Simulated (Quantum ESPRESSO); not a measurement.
**TePb (Fm-3m): functionals and potentials for phonons**

How much do the vibrations of TePb (Fm-3m) move from one level of theory to another?

Main program and level: Quantum ESPRESSO 7.5; DFT LDA, scalar-relativistic, plane waves, GBRV ultrasoft pseudopotentials.

The experiments to compare with:

For PbTe, rocksalt (melt-grown single-crystal fragment, about 42 um across, 125 K), “Correlated local dipoles in PbTe” (2017, arxiv:1709.02863) gives, by single-crystal x-ray diffraction: lattice constant a (cubic lattice constant a at 125 K) 6.4397 ± 0.0001 Å.

“Lattice Properties of PbX (X = S, Se, Te): Experimental Studies and ab initio Calculations Including Spin-Orbit Effects” (2008, arxiv:0808.3152) quotes from earlier work for PbTe, rock salt (bulk crystal, 5 K): infrared mode (TO at Gamma) 18 cm⁻¹ [soft, strongly anharmonic mode near a ferroelectric instability].

**1. The starting structure**

Symmetry: Fm-3m, No. 225, cubic system. The conventional cell has a = 6.462 Å, b = 6.462 Å, c = 6.462 Å, α = 90.00°, β = 90.00°, γ = 90.00°. Nearest to Te lie 6 Pb at 3.23 Å. Nearest to Pb lie 6 Te at 3.23 Å. Farther neighbours and most contacts between anions are not listed.

Structure file:

```
CELL_PARAMETERS angstrom
-3.23100 0.00000 3.23100
0.00000 3.23100 3.23100
-3.23100 3.23100 0.00000
ATOMIC_POSITIONS crystal
Te 0.50000 0.50000 0.50000
Pb 0.00000 0.00000 0.00000
```

**2. A first look**

Before anything dear is run, a loose run with smearing shows whether this is a metal and how far the cell is from rest.

The input, probe.in:

```
&CONTROL
  calculation = 'scf'
  prefix      = 'x'
  outdir      = './tmp'
  pseudo_dir  = './pseudo'
  tprnfor     = .true.
  tstress     = .true.
  verbosity   = 'high'
/
&SYSTEM
  ibrav       = 2
  celldm(1)   = 12.21141022
  nat         = 2
  ntyp        = 2
  ecutwfc     = 40.0
  ecutrho     = 240.0
  occupations = 'smearing'
  smearing    = 'gaussian'
  degauss     = 0.01
/
&ELECTRONS
  conv_thr         = 1.0d-07
  mixing_beta      = 0.7
  electron_maxstep = 100
/
ATOMIC_SPECIES
 Te    127.6000  Te.upf
 Pb    207.2000  Pb.upf
ATOMIC_POSITIONS crystal
 Te     0.500000000   0.500000000   0.500000000
 Pb     0.000000000   0.000000000   0.000000000
K_POINTS automatic
 6 6 6 0 0 0
```

Command:

```sh
$ OMP_NUM_THREADS=1 mpirun -n 4 pw.x -nk 4 -in probe.in > probe.out
```

What it wrote:

```text
[banners, grids, parts of the stress and lines that vanish by symmetry left out]
Program PWSCF v.7.5
     bravais-lattice index     =            2
     lattice parameter (alat)  =      12.2114  a.u.
[...]
kinetic-energy cutoff     =      40.0000  Ry
     charge density cutoff     =     240.0000  Ry
     scf convergence threshold =      1.0E-07
[...]
Exchange-correlation= SLA  PZ   NOGX NOGC
                           (   1   1   0   0   0   0   0)
[...]
48 Sym. Ops., with inversion, found
[...]
(     0          1          0      )
                  (     0          0          1      )
[...]
(  0.0000000  1.0000000  0.0000000 )
                  (  0.0000000  0.0000000  1.0000000 )
[...]
(     1          0         -1      )
                  (     0          0         -1      )
[...]
(     0          1         -1      )
                  (     0          1          0      )
[...]
( -1.0000000  0.0000000  0.0000000 )
                  (  0.0000000  1.0000000  0.0000000 )
[...]
number of k points=    16  Gaussian smearing, width (Ry)=  0.0100
[...]
c_bands:  1 eigenvalues not converged
[...]
End of self-consistent calculation
[...]
the Fermi energy is     7.4217 ev
!    total energy              =    -190.62287042 Ry
[...]
convergence has been achieved in   7 iterations
[...]
atom    1 type  1   force =     0.00000000    0.00000000    0.00000000
     atom    2 type  2   force =     0.00000000   -0.00000000    0.00000000
[...]
Total force =     0.000000     Total SCF correction =     0.000000
[...]
total   stress  (Ry/bohr**3)                   (kbar)     P=      -18.32
[...]
XML data file, charge density, pseudopotentials, collected wavefunctions

   JOB DONE.
```

Wall time 3.5 s (4 MPI ranks of Intel Xeon Platinum 8488C (Sapphire Rapids), shared host).

This step gave:

| Quantity | Value |
| --- | --- |
| volume per atom | 33.73 Å³ |
| pressure | -1.832 GPa |
| gap on the k-mesh | 0.6235 eV |

A gap of 0.62 eV opens on this mesh, so the crystal is taken as an insulator; the start stands at -1.8 GPa.

**3. Relaxation**

The relaxation runs at a cutoff a fifth above that of the response, since stress converges more slowly with the basis than frequencies do. Forces and stress are brought to rest with tight thresholds.

The input, relax.in:

```
&CONTROL
  calculation   = 'vc-relax'
  prefix        = 'x'
  outdir        = './tmp'
  pseudo_dir    = './pseudo'
  tprnfor       = .true.
  tstress       = .true.
  forc_conv_thr = 2.0d-05
  etot_conv_thr = 1.0d-07
  nstep         = 40
/
&SYSTEM
  ibrav       = 2
  celldm(1)   = 12.21141022
  nat         = 2
  ntyp        = 2
  ecutwfc     = 48
  ecutrho     = 288.0
  occupations = 'fixed'
  nbnd        = 12
/
&ELECTRONS
  conv_thr         = 1.0d-11
  mixing_beta      = 0.7
  electron_maxstep = 100
/
&IONS
/
&CELL
  press_conv_thr = 0.2
/
ATOMIC_SPECIES
 Te    127.6000  Te.upf
 Pb    207.2000  Pb.upf
ATOMIC_POSITIONS crystal
 Te     0.500000000   0.500000000   0.500000000
 Pb     0.000000000   0.000000000   0.000000000
K_POINTS automatic
 8 8 8 0 0 0
```

Command:

```sh
$ OMP_NUM_THREADS=1 mpirun -n 4 pw.x -nk 4 -in relax.in > relax.out
```

What it wrote:

```text
[banners, grids, parts of the stress and lines that vanish by symmetry left out]
[banner, memory and clock lines left out]
Program PWSCF v.7.5

[...]
kinetic-energy cutoff     =      48.0000  Ry
     charge density cutoff     =     288.0000  Ry
     scf convergence threshold =      1.0E-11
[...]
energy convergence thresh.=      1.0E-07
     force convergence thresh. =      2.0E-05
     press convergence thresh. =      2.0E-01
     Exchange-correlation= SLA  PZ   NOGX NOGC
                           (   1   1   0   0   0   0   0)
[...]
48 Sym. Ops., with inversion, found
[...]
number of k points=    29
[...]
c_bands:  4 eigenvalues not converged
     c_bands:  3 eigenvalues not converged
     c_bands:  2 eigenvalues not converged
[...]
End of self-consistent calculation
[...]
highest occupied, lowest unoccupied level (ev):     7.1103    7.7339
!    total energy              =    -190.62309564 Ry
[...]
convergence has been achieved in  14 iterations
[...]
atom    1 type  1   force =     0.00000000    0.00000000    0.00000000
     atom    2 type  2   force =     0.00000000    0.00000000    0.00000000
     Total force =     0.000000     Total SCF correction =     0.000000
[...]
total   stress  (Ry/bohr**3)                   (kbar)     P=      -18.72
[...]
number of bfgs steps    =   0
[...]
CELL_PARAMETERS (alat= 12.21141022)
[...]
ATOMIC_POSITIONS (crystal)
Te               0.5000000000        0.5000000000        0.5000000000
Pb               0.0000000000        0.0000000000       -0.0000000000
[...]
New effective cutoffs (rho, wfc):  288.55   48.30
[...]
End of self-consistent calculation
[...]
highest occupied, lowest unoccupied level (ev):     7.2544    7.8574
!    total energy              =    -190.62358282 Ry
[...]
convergence has been achieved in   9 iterations
[...]
atom    1 type  1   force =     0.00000000    0.00000000    0.00000000
     atom    2 type  2   force =    -0.00000000   -0.00000000    0.00000000
     Total force =     0.000000     Total SCF correction =     0.000000
[...]
total   stress  (Ry/bohr**3)                   (kbar)     P=      -14.74
[...]
number of bfgs steps    =   1
[...]
CELL_PARAMETERS (alat= 12.21141022)
[...]
ATOMIC_POSITIONS (crystal)
Te               0.5000000000        0.5000000000        0.5000000000
Pb               0.0000000000       -0.0000000000       -0.0000000000
[...]
New effective cutoffs (rho, wfc):  291.34   48.77
[...]
End of self-consistent calculation
[...]
highest occupied, lowest unoccupied level (ev):     7.4747    8.0455
!    total energy              =    -190.62408885 Ry
[...]
convergence has been achieved in  11 iterations
[...]
atom    1 type  1   force =    -0.00000000    0.00000000    0.00000000
     atom    2 type  2   force =     0.00000000    0.00000000    0.00000000
     Total force =     0.000000     Total SCF correction =     0.000000
[...]
total   stress  (Ry/bohr**3)                   (kbar)     P=       -8.37
[...]
number of bfgs steps    =   2
[...]
CELL_PARAMETERS (alat= 12.21141022)
[...]
ATOMIC_POSITIONS (crystal)
[...]
New effective cutoffs (rho, wfc):  294.98   49.38
[...]
End of self-consistent calculation
[...]
highest occupied, lowest unoccupied level (ev):     7.7658    8.2928
!    total energy              =    -190.62430275 Ry
[...]
convergence has been achieved in  15 iterations
[...]
atom    1 type  1   force =     0.00000000    0.00000000    0.00000000
     atom    2 type  2   force =    -0.00000000   -0.00000000    0.00000000
     Total force =     0.000000     Total SCF correction =     0.000000
[...]
total   stress  (Ry/bohr**3)                   (kbar)     P=        0.52
[...]
number of bfgs steps    =   3
[...]
CELL_PARAMETERS (alat= 12.21141022)
[...]
ATOMIC_POSITIONS (crystal)
[...]
New effective cutoffs (rho, wfc):  294.77   49.34
[...]
End of self-consistent calculation
[...]
highest occupied, lowest unoccupied level (ev):     7.7487    8.2783
!    total energy              =    -190.62430356 Ry
[...]
convergence has been achieved in  13 iterations
[...]
atom    1 type  1   force =     0.00000000    0.00000000    0.00000000
     atom    2 type  2   force =     0.00000000    0.00000000    0.00000000
     Total force =     0.000000     Total SCF correction =     0.000000
[...]
total   stress  (Ry/bohr**3)                   (kbar)     P=       -0.02
[...]
number of bfgs steps    =   4
[...]
small trust_radius: resetting bfgs history
[...]
CELL_PARAMETERS (alat= 12.21141022)
[...]
ATOMIC_POSITIONS (crystal)
[...]
New effective cutoffs (rho, wfc):  294.77   49.34
[...]
End of self-consistent calculation
[...]
highest occupied, lowest unoccupied level (ev):     7.7488    8.2785
!    total energy              =    -190.62430356 Ry
[...]
convergence has been achieved in   3 iterations
[...]
atom    1 type  1   force =     0.00000000    0.00000000    0.00000000
     atom    2 type  2   force =     0.00000000    0.00000000    0.00000000
     Total force =     0.000000     Total SCF correction =     0.000000
[...]
total   stress  (Ry/bohr**3)                   (kbar)     P=       -0.01
[...]
bfgs converged in   6 scf cycles and   5 bfgs steps
[...]
End of BFGS Geometry Optimization
     Final enthalpy           =    -190.6243035580 Ry
     File ./tmp/x.bfgs deleted, as requested
[...]
CELL_PARAMETERS (alat= 12.21141022)
[...]
ATOMIC_POSITIONS (crystal)
Te               0.5000000000        0.5000000000        0.5000000000
Pb               0.0000000000       -0.0000000000       -0.0000000000
[...]
Final scf calculation at the relaxed structure.
[...]
kinetic-energy cutoff     =      48.0000  Ry
     charge density cutoff     =     288.0000  Ry
     scf convergence threshold =      1.0E-13
[...]
press convergence thresh. =      2.0E-01
     Exchange-correlation= SLA  PZ   NOGX NOGC
                           (   1   1   0   0   0   0   0)
[...]
48 Sym. Ops., with inversion, found
[...]
number of k points=    29
[...]
c_bands:  1 eigenvalues not converged
     c_bands:  1 eigenvalues not converged
[...]
End of self-consistent calculation
[...]
highest occupied, lowest unoccupied level (ev):     7.7488    8.2785
!    total energy              =    -190.62425948 Ry
[...]
convergence has been achieved in  13 iterations
[...]
atom    1 type  1   force =    -0.00000000   -0.00000000    0.00000000
     atom    2 type  2   force =     0.00000000    0.00000000   -0.00000000
     Total force =     0.000000     Total SCF correction =     0.000000
[...]
total   stress  (Ry/bohr**3)                   (kbar)     P=       -0.09
[...]
XML data file, charge density, pseudopotentials, collected wavefunctions
```

Wall time 39 s (4 MPI ranks); 2.6 min of CPU time.

The steps of the relaxation:

```
step  energy less that of the first step (eV)  largest force (eV/Å)  pressure (GPa)  volume (Å³)
   1                                   0.0000                0.0000           -1.87        67.46
   2                                  -0.0066                0.0000           -1.47        66.82
   3                                  -0.0135                0.0000           -0.84        65.86
   4                                  -0.0164                0.0000            0.05        64.65
   5                                  -0.0164                0.0000            0.00        64.72
   6                                  -0.0164                0.0000            0.00        64.72
   7                                  -0.0158                0.0000           -0.01        64.72
```

```csv
"conventional cell, symmetrised",before,after,change
a (Å),6.462,6.373,-1.4 %
b (Å),6.462,6.373,-1.4 %
c (Å),6.462,6.373,-1.4 %
volume (Å³/atom),33.73,32.36,-4.1 %
```

Final coordinates:

```cif
data_structure
_symmetry_space_group_name_H-M 'P 1'
_symmetry_Int_Tables_number 1
_cell_length_a 4.5065
_cell_length_b 4.5065
_cell_length_c 4.5065
_cell_angle_alpha 60.000
_cell_angle_beta 60.000
_cell_angle_gamma 60.000
_cell_volume 64.72
loop_
_atom_site_label
_atom_site_type_symbol
_atom_site_fract_x
_atom_site_fract_y
_atom_site_fract_z
_atom_site_occupancy
Te1 Te 0.50000 0.50000 0.50000 1
Pb2 Pb 0.00000 0.00000 0.00000 1
```

The last row of the table of steps is pw.x's closing run on a basis chosen anew for the final cell, so its energy can jump.

This step gave:

- volume per atom: 32.36 Å³
- pressure: -0.009 GPa
- gap on the k-mesh: 0.5297 eV

The volume changes by -4.1 % from the cell with which this run began.

**4. Self-consistent run for the response**

The response is built on this ground state, so it is converged far tighter than an energy would need. With a gap, occupations are fixed, which also allows the response to an electric field.

The input, scf.in:

```
&CONTROL
  calculation = 'scf'
  prefix      = 'x'
  outdir      = './tmp'
  pseudo_dir  = './pseudo'
  tprnfor     = .true.
  tstress     = .true.
/
&SYSTEM
  ibrav       = 2
  celldm(1)   = 12.0435533
  nat         = 2
  ntyp        = 2
  ecutwfc     = 40.0
  ecutrho     = 240.0
  occupations = 'fixed'
  nbnd        = 12
/
&ELECTRONS
  conv_thr         = 1.0d-12
  mixing_beta      = 0.7
  electron_maxstep = 100
/
ATOMIC_SPECIES
 Te    127.6000  Te.upf
 Pb    207.2000  Pb.upf
ATOMIC_POSITIONS crystal
 Te     0.500000000   0.500000000   0.500000000
 Pb     0.000000000   0.000000000   0.000000000
K_POINTS automatic
 8 8 8 0 0 0
```

Command:

```sh
$ OMP_NUM_THREADS=1 mpirun -n 4 pw.x -nk 4 -in scf.in > scf.out
```

What it wrote:

```text
[banners, grids, parts of the stress and lines that vanish by symmetry left out]
[banner, memory and clock lines left out]
Program PWSCF v.7.5

[...]
kinetic-energy cutoff     =      40.0000  Ry
     charge density cutoff     =     240.0000  Ry
     scf convergence threshold =      1.0E-12
[...]
Exchange-correlation= SLA  PZ   NOGX NOGC
                           (   1   1   0   0   0   0   0)
[...]
48 Sym. Ops., with inversion, found
[...]
number of k points=    29
[...]
c_bands:  3 eigenvalues not converged
     c_bands:  4 eigenvalues not converged
     c_bands:  2 eigenvalues not converged
     c_bands:  4 eigenvalues not converged
     c_bands:  2 eigenvalues not converged
[...]
End of self-consistent calculation
[...]
highest occupied, lowest unoccupied level (ev):     7.7488    8.2784
!    total energy              =    -190.62395535 Ry
[...]
convergence has been achieved in  13 iterations
[...]
atom    1 type  1   force =     0.00000000    0.00000000    0.00000000
     atom    2 type  2   force =     0.00000000    0.00000000    0.00000000
     Total force =     0.000000     Total SCF correction =     0.000000
[...]
total   stress  (Ry/bohr**3)                   (kbar)     P=        0.19
[...]
XML data file, charge density, pseudopotentials, collected wavefunctions
```

It took 7.4 s on 4 MPI ranks.

Read from the output:

```yaml
pressure: 0.019 GPa
gap_on_the_k_mesh: 0.5296 eV
```

The cell stands at 0.019 GPa, close enough for phonons.

(Continued in part 2 of 5.)

[Host names and launcher messages were left out of these logs when they were recorded.]

[Logs are printed without paths, hosts, clocks, repeated set-up lines and the standing remarks that a program may print on its own settings, such as how far it seeks lower states.]

[Hosts, paths, dates, database ids (printed as entryN), source tags and the programs' standing remarks are cut or masked in the printed files.]
